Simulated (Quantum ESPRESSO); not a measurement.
# Carriers in GaN, part 3 of 5

Aim: where do the bands of GaN have their extrema, how heavy are electrons and holes, and what Seebeck coefficient follows?

Quantum ESPRESSO 7.5; DFT LDA, scalar-relativistic, plane waves, PseudoDojo norm-conserving pseudopotentials.

So far, gap on the ground-state mesh (eV): step 2 (a first look on a coarse mesh) 1.77; step 3 (relaxation) 2.01. The relaxed cell has a = 4.453 Å (conventional setting).

## 4. Ground state

The self-consistent density of the unstrained cell, on which its band runs build.

File scf.in:

```
&CONTROL
  calculation = 'scf'
  prefix      = 'x'
  outdir      = './tmp'
  pseudo_dir  = './pseudo'
  tprnfor     = .true.
  tstress     = .true.
/
&SYSTEM
  ibrav       = 0
  nat         = 2
  ntyp        = 2
  ecutwfc     = 84.0
  occupations = 'fixed'
  nbnd        = 11
/
&ELECTRONS
  conv_thr         = 1.0d-12
  mixing_beta      = 0.7
  electron_maxstep = 100
/
ATOMIC_SPECIES
 Ga     69.7230  Ga.upf
 N      14.0070  N.upf
CELL_PARAMETERS angstrom
     0.000000000    2.226519994    2.226519994
     2.226519994    0.000000000    2.226519994
     2.226519994    2.226519994    0.000000000
ATOMIC_POSITIONS crystal
 Ga     0.000000000   0.000000000   0.000000000
 N      0.750000000   0.750000000   0.750000000
K_POINTS automatic
 10 10 10 0 0 0
```

Run with:

```
$ OMP_NUM_THREADS=1 mpirun -n 4 pw.x -nk 4 -in scf.in > scf.out
```

What it wrote:

```text
[banner, memory and clock lines left out]
Program PWSCF v.7.5

     Message from routine setup:
     using ibrav=0 with symmetry is DISCOURAGED, use correct ibrav instead

     G-vector sticks info

     bravais-lattice index     =            0
     lattice parameter (alat)  =       5.9503  a.u.
     unit-cell volume          =     148.9726 (a.u.)^3
     number of atoms/cell      =            2
     number of atomic types    =            2
     number of electrons       =        18.00
     number of Kohn-Sham states=           11
     kinetic-energy cutoff     =      84.0000  Ry
     charge density cutoff     =     336.0000  Ry
     scf convergence threshold =      1.0E-12
     mixing beta               =       0.7000
     number of iterations used =            8  plain     mixing
     Exchange-correlation= SLA  PW   NOGX NOGC
                           (   1   4   0   0   0   0   0)

     celldm(1)=   5.950322  celldm(2)=   0.000000  celldm(3)=   0.000000
     celldm(4)=   0.000000  celldm(5)=   0.000000  celldm(6)=   0.000000

     crystal axes: (cart. coord. in units of alat)
               a(1) = (   0.000000   0.707107   0.707107 )
               a(2) = (   0.707107   0.000000   0.707107 )
               a(3) = (   0.707107   0.707107   0.000000 )

     reciprocal axes: (cart. coord. in units 2 pi/alat)
               b(1) = ( -0.707107  0.707107  0.707107 )
               b(2) = (  0.707107 -0.707107  0.707107 )
               b(3) = (  0.707107  0.707107 -0.707107 )

     PseudoPot. # 1 for Ga read from file:
     ./pseudo/Ga.upf
     Pseudo is Norm-conserving + core correction, Zval = 13.0
     Using radial grid of 1858 points,  6 beta functions with:
                l(1) =   0
                l(2) =   0
                l(3) =   1
                l(4) =   1
                l(5) =   2
                l(6) =   2

     PseudoPot. # 2 for N  read from file:
     ./pseudo/N.upf
     Pseudo is Norm-conserving + core correction, Zval =  5.0
     Using radial grid of 1058 points,  4 beta functions with:
                l(1) =   0
                l(2) =   0
                l(3) =   1
                l(4) =   1

     atomic species   valence    mass     pseudopotential
     Ga               13.00    69.72300     Ga( 1.00)
     N                 5.00    14.00700     N ( 1.00)

     24 Sym. Ops. (no inversion) found

   Cartesian axes

     site n.     atom                  positions (alat units)
         1        Ga     tau(   1) = (   0.0000000   0.0000000   0.0000000  )
         2        N      tau(   2) = (   1.0606602   1.0606602   1.0606602  )

     number of k points=    47
                       cart. coord. in units 2pi/alat
        k(    1) = (   0.0000000   0.0000000   0.0000000), wk =   0.0020000
        k(    2) = (   0.0707107   0.0707107  -0.0707107), wk =   0.0160000
        k(    3) = (   0.1414214   0.1414214  -0.1414214), wk =   0.0160000
        k(    4) = (   0.2121320   0.2121320  -0.2121320), wk =   0.0160000
        k(    5) = (   0.2828427   0.2828427  -0.2828427), wk =   0.0160000
        k(    6) = (  -0.3535534  -0.3535534   0.3535534), wk =   0.0080000
        k(    7) = (   0.1414214  -0.0000000   0.0000000), wk =   0.0120000
        k(    8) = (   0.2121320   0.0707107  -0.0707107), wk =   0.0480000
        k(    9) = (   0.2828427   0.1414214  -0.1414214), wk =   0.0480000
        k(   10) = (   0.3535534   0.2121320  -0.2121320), wk =   0.0480000
        k(   11) = (  -0.2828427  -0.4242641   0.4242641), wk =   0.0480000
        k(   12) = (  -0.2121320  -0.3535534   0.3535534), wk =   0.0480000
        k(   13) = (  -0.1414214  -0.2828427   0.2828427), wk =   0.0480000
        k(   14) = (  -0.0707107  -0.2121320   0.2121320), wk =   0.0480000
        k(   15) = (   0.0000000  -0.1414214   0.1414214), wk =   0.0240000
        k(   16) = (   0.2828427  -0.0000000   0.0000000), wk =   0.0120000
[...]
k(   40) = (   0.0000000  -0.2828427   0.4242641), wk =   0.0480000
        k(   41) = (  -0.1414214  -0.5656854   0.7071068), wk =   0.0480000
        k(   42) = (  -0.0707107  -0.4949747   0.6363961), wk =   0.0960000
        k(   43) = (   0.0000000  -0.4242641   0.5656854), wk =   0.0480000
        k(   44) = (  -0.7071068   0.1414214   0.0000000), wk =   0.0240000
        k(   45) = (  -0.1414214  -0.4242641   0.7071068), wk =   0.0480000
        k(   46) = (  -0.0707107  -0.3535534   0.6363961), wk =   0.0480000
        k(   47) = (  -0.7071068   0.2828427   0.0000000), wk =   0.0240000

     Dense  grid:    15473 G-vectors     FFT dimensions: (  36,  36,  36)

     Initial potential from superposition of free atoms

     starting charge      17.9979, renormalised to      18.0000
     Starting wfcs are   13 randomized atomic wfcs

     per-process dynamical memory:    16.1 Mb

     Self-consistent Calculation

     iteration #  1     ecut=    84.00 Ry     beta= 0.70
     Davidson diagonalization with overlap
     ethr =  1.00E-02,  avg # of iterations =  3.1

     total energy              =    -173.31111356 Ry
     estimated scf accuracy    <       0.50891091 Ry

     iteration #  2     ecut=    84.00 Ry     beta= 0.70
     Davidson diagonalization with overlap
     ethr =  2.83E-03,  avg # of iterations =  2.5

     total energy              =    -173.46553442 Ry
     estimated scf accuracy    <       0.47664630 Ry

     iteration #  3     ecut=    84.00 Ry     beta= 0.70
     Davidson diagonalization with overlap
     ethr =  2.65E-03,  avg # of iterations =  2.0

     negative rho (up, down):  5.500E-07 0.000E+00

     total energy              =    -173.54652770 Ry
     estimated scf accuracy    <       0.00352639 Ry

     iteration #  4     ecut=    84.00 Ry     beta= 0.70
     Davidson diagonalization with overlap
     ethr =  1.96E-05,  avg # of iterations =  5.2

     total energy              =    -173.54898273 Ry
     estimated scf accuracy    <       0.00611024 Ry

     iteration #  5     ecut=    84.00 Ry     beta= 0.70
     Davidson diagonalization with overlap
     ethr =  1.96E-05,  avg # of iterations =  2.0

     total energy              =    -173.54939282 Ry
     estimated scf accuracy    <       0.00048940 Ry

     iteration #  6     ecut=    84.00 Ry     beta= 0.70
     Davidson diagonalization with overlap
     ethr =  2.72E-06,  avg # of iterations =  2.3

     total energy              =    -173.54945968 Ry
     estimated scf accuracy    <       0.00003168 Ry

     iteration #  7     ecut=    84.00 Ry     beta= 0.70
     Davidson diagonalization with overlap
     ethr =  1.76E-07,  avg # of iterations =  3.0

[...]
estimated scf accuracy    <          4.8E-10 Ry

     iteration # 12     ecut=    84.00 Ry     beta= 0.70
     Davidson diagonalization with overlap
     ethr =  2.68E-12,  avg # of iterations =  3.3

     total energy              =    -173.54946359 Ry
     estimated scf accuracy    <          3.2E-10 Ry

     iteration # 13     ecut=    84.00 Ry     beta= 0.70
     Davidson diagonalization with overlap
     ethr =  1.77E-12,  avg # of iterations =  2.0

     total energy              =    -173.54946359 Ry
     estimated scf accuracy    <          1.5E-11 Ry

     iteration # 14     ecut=    84.00 Ry     beta= 0.70
     Davidson diagonalization with overlap
     ethr =  1.00E-13,  avg # of iterations =  2.2

     End of self-consistent calculation

          k = 0.0000 0.0000 0.0000 (  1917 PWs)   bands (ev):

    -5.2860  -2.8733  -2.8733  -2.8733  -2.5254  -2.5254  10.8148  10.8148
    10.8148  12.8241  21.2004

          k = 0.0707 0.0707-0.0707 (  1940 PWs)   bands (ev):

    -5.1680  -2.8585  -2.8585  -2.8335  -2.5269  -2.5269   9.7409  10.7018
    10.7018  13.6299  20.6958

          k = 0.1414 0.1414-0.1414 (  1937 PWs)   bands (ev):

    -4.8733  -2.8241  -2.8241  -2.6600  -2.5257  -2.5257   7.8785  10.4245
    10.4245  14.6873  19.9106

          k = 0.2121 0.2121-0.2121 (  1934 PWs)   bands (ev):

    -4.5707  -2.7938  -2.7938  -2.5108  -2.5108  -2.2192   5.9139  10.1116
    10.1116  15.3520  19.5432

          k = 0.2828 0.2828-0.2828 (  1937 PWs)   bands (ev):

    -4.4016  -2.7810  -2.7810  -2.4861  -2.4861  -1.5230   4.2259   9.8777
     9.8777  15.5905  19.5556

          k =-0.3536-0.3536 0.3536 (  1916 PWs)   bands (ev):

    -4.3554  -2.7788  -2.7788  -2.4737  -2.4737  -1.0980   3.4655   9.7921
     9.7921  15.6300  19.6074

          k = 0.1414-0.0000 0.0000 (  1941 PWs)   bands (ev):

    -5.1292  -2.8452  -2.8452  -2.8375  -2.5366  -2.5174   9.7686  10.4801
    10.4801  13.8892  20.3524

          k = 0.2121 0.0707-0.0707 (  1945 PWs)   bands (ev):

    -4.8949  -2.8236  -2.8096  -2.7199  -2.5335  -2.5095   8.3995  10.1255
    10.2524  14.7916  19.6720

          k = 0.2828 0.1414-0.1414 (  1944 PWs)   bands (ev):

    -4.6005  -2.7960  -2.7746  -2.5798  -2.4957  -2.3071   6.5764   9.7908
     9.9061  15.6009  19.2961

          k = 0.3536 0.2121-0.2121 (  1935 PWs)   bands (ev):

    -4.4046  -2.7806  -2.7578  -2.5394  -2.4774  -1.6705   4.8258   9.5111
     9.5922  16.0429  19.1092

          k =-0.2828-0.4243 0.4243 (  1942 PWs)   bands (ev):

    -4.3321  -2.7772  -2.7555  -2.5047  -2.4727  -1.0705   3.7033   9.2066
     9.5860  16.2075  18.9689

          k =-0.2121-0.3536 0.3536 (  1941 PWs)   bands (ev):

    -4.3461  -2.7761  -2.7594  -2.4932  -2.4931  -1.2172   3.9595   9.0831
     9.7697  16.2249  19.0309

          k =-0.1414-0.2828 0.2828 (  1931 PWs)   bands (ev):

    -4.4566  -2.7795  -2.7727  -2.5255  -2.5094  -1.8998   5.3732   9.1870
    10.0873  16.0223  19.2865

          k =-0.0707-0.2121 0.2121 (  1940 PWs)   bands (ev):

    -4.6971  -2.8037  -2.7978  -2.5660  -2.5428  -2.4226   7.1685   9.5298
    10.4363  15.4056  19.6332

          k = 0.0000-0.1414 0.1414 (  1945 PWs)   bands (ev):

    -4.9912  -2.8407  -2.8298  -2.7553  -2.5386  -2.5140   8.7904  10.1094
    10.6812  14.4328  20.1594

          k = 0.2828-0.0000 0.0000 (  1956 PWs)   bands (ev):

    -4.7471  -2.7684  -2.7684  -2.7203  -2.4979  -2.4966   8.1870   9.6874
     9.6874  15.2295  18.8534

          k = 0.3536 0.0707-0.0707 (  1946 PWs)   bands (ev):

[...]
k = 0.4243 0.1414-0.1414 (  1936 PWs)   bands (ev):

[...]
k =-0.2121-0.4950 0.4950 (  1940 PWs)   bands (ev):

[...]
k =-0.1414-0.4243 0.4243 (  1941 PWs)   bands (ev):

[...]
k =-0.0707-0.3536 0.3536 (  1940 PWs)   bands (ev):

[...]
k = 0.0000-0.2828 0.2828 (  1939 PWs)   bands (ev):

[...]
k = 0.4243 0.0000-0.0000 (  1956 PWs)   bands (ev):

[...]
k = 0.4950 0.0707-0.0707 (  1945 PWs)   bands (ev):

[...]
k =-0.1414-0.5657 0.5657 (  1934 PWs)   bands (ev):

[...]
k =-0.0707-0.4950 0.4950 (  1930 PWs)   bands (ev):

[...]
k =-0.0000-0.4243 0.4243 (  1933 PWs)   bands (ev):

[...]
k = 0.5657-0.0000 0.0000 (  1944 PWs)   bands (ev):

[...]
k =-0.0707-0.6364 0.6364 (  1940 PWs)   bands (ev):

[...]
k = 0.0000-0.5657 0.5657 (  1930 PWs)   bands (ev):

[...]
k =-0.7071 0.0000 0.0000 (  1964 PWs)   bands (ev):

[...]
k = 0.2828 0.1414 0.0000 (  1943 PWs)   bands (ev):

[...]
k = 0.3536 0.2121-0.0707 (  1935 PWs)   bands (ev):

[...]
k =-0.2828-0.4243 0.5657 (  1931 PWs)   bands (ev):

[...]
k =-0.2121-0.3536 0.4950 (  1936 PWs)   bands (ev):

[...]
k = 0.4243 0.1414-0.0000 (  1938 PWs)   bands (ev):

[...]
k =-0.2121-0.4950 0.6364 (  1936 PWs)   bands (ev):

[...]
k =-0.1414-0.4243 0.5657 (  1940 PWs)   bands (ev):

[...]
k =-0.0707-0.3536 0.4950 (  1932 PWs)   bands (ev):

[...]
k = 0.0000-0.2828 0.4243 (  1936 PWs)   bands (ev):

    -4.3091  -2.7537  -2.7061  -2.5768  -2.5044  -1.3549   5.3653   7.4246
     9.3529  17.3884  18.3990

          k =-0.1414-0.5657 0.7071 (  1945 PWs)   bands (ev):

    -4.2250  -2.7492  -2.6312  -2.5708  -2.4597  -0.9647   5.0888   7.7433
     8.0636  15.3071  18.2103

          k =-0.0707-0.4950 0.6364 (  1932 PWs)   bands (ev):

    -4.1978  -2.7442  -2.6404  -2.5528  -2.4761  -0.5021   4.7638   6.8736
     7.9687  15.9016  18.7402

          k = 0.0000-0.4243 0.5657 (  1921 PWs)   bands (ev):

    -4.2022  -2.7446  -2.6481  -2.5523  -2.5031  -0.4253   4.7840   6.3222
     8.3150  16.6658  18.9518

          k =-0.7071 0.1414 0.0000 (  1948 PWs)   bands (ev):

    -4.1897  -2.7683  -2.5937  -2.5388  -2.4579  -0.4944   4.5824   7.5751
     7.6159  14.9682  18.1221

          k =-0.1414-0.4243 0.7071 (  1928 PWs)   bands (ev):

    -4.2142  -2.7256  -2.6865  -2.5497  -2.4956  -0.6384   4.9095   6.8878
     8.0480  16.9325  18.9450

          k =-0.0707-0.3536 0.6364 (  1932 PWs)   bands (ev):

    -4.1968  -2.7299  -2.6754  -2.5317  -2.5091  -0.3866   4.7932   6.6287
     7.7321  17.1305  19.0823

          k =-0.7071 0.2828 0.0000 (  1922 PWs)   bands (ev):

    -4.1860  -2.7267  -2.6708  -2.5278  -2.4963  -0.3140   4.8451   7.0295
     7.0400  16.6392  19.2002

     highest occupied, lowest unoccupied level (ev):    10.8148   12.8241

!    total energy              =    -173.54946359 Ry
     estimated scf accuracy    <          4.8E-13 Ry

     The total energy is the sum of the following terms:
     one-electron contribution =     -50.92797124 Ry
     hartree contribution      =      42.84189729 Ry
     xc contribution           =     -47.37523179 Ry
     ewald contribution        =    -118.08815785 Ry

     convergence has been achieved in  14 iterations

     Forces acting on atoms (cartesian axes, Ry/au):

     atom    1 type  1   force =    -0.00000000   -0.00000000   -0.00000000
     atom    2 type  2   force =    -0.00000000    0.00000000    0.00000000

     Total force =     0.000000     Total SCF correction =     0.000000

     Computing stress (Cartesian axis) and pressure

          total   stress  (Ry/bohr**3)                   (kbar)     P=       -0.06
  -0.00000042   0.00000000   0.00000000           -0.06        0.00        0.00
   0.00000000  -0.00000042   0.00000000            0.00       -0.06        0.00
   0.00000000   0.00000000  -0.00000042            0.00        0.00       -0.06

     XML data file, charge density, pseudopotentials, collected wavefunctions
```

Elapsed: 7.1 s, on 4 MPI ranks of Arm Neoverse V1, shared host; peak memory 0.08 GiB; 28 s of CPU time.

At this level the gap is 2.01 eV on the k-mesh of the self-consistent run, which can miss the band edges.

[end of part 3 of 5]

[Launcher and loader lines and one remark on files are left out of these logs.]

[Logs are printed without paths, hosts, clocks, repeated set-up lines and the standing remarks that a program may print on its own settings, such as how far it seeks lower states.]

[Hosts, paths, dates, database ids (printed as entryN), source tags and the programs' standing remarks are cut or masked in the printed files.]
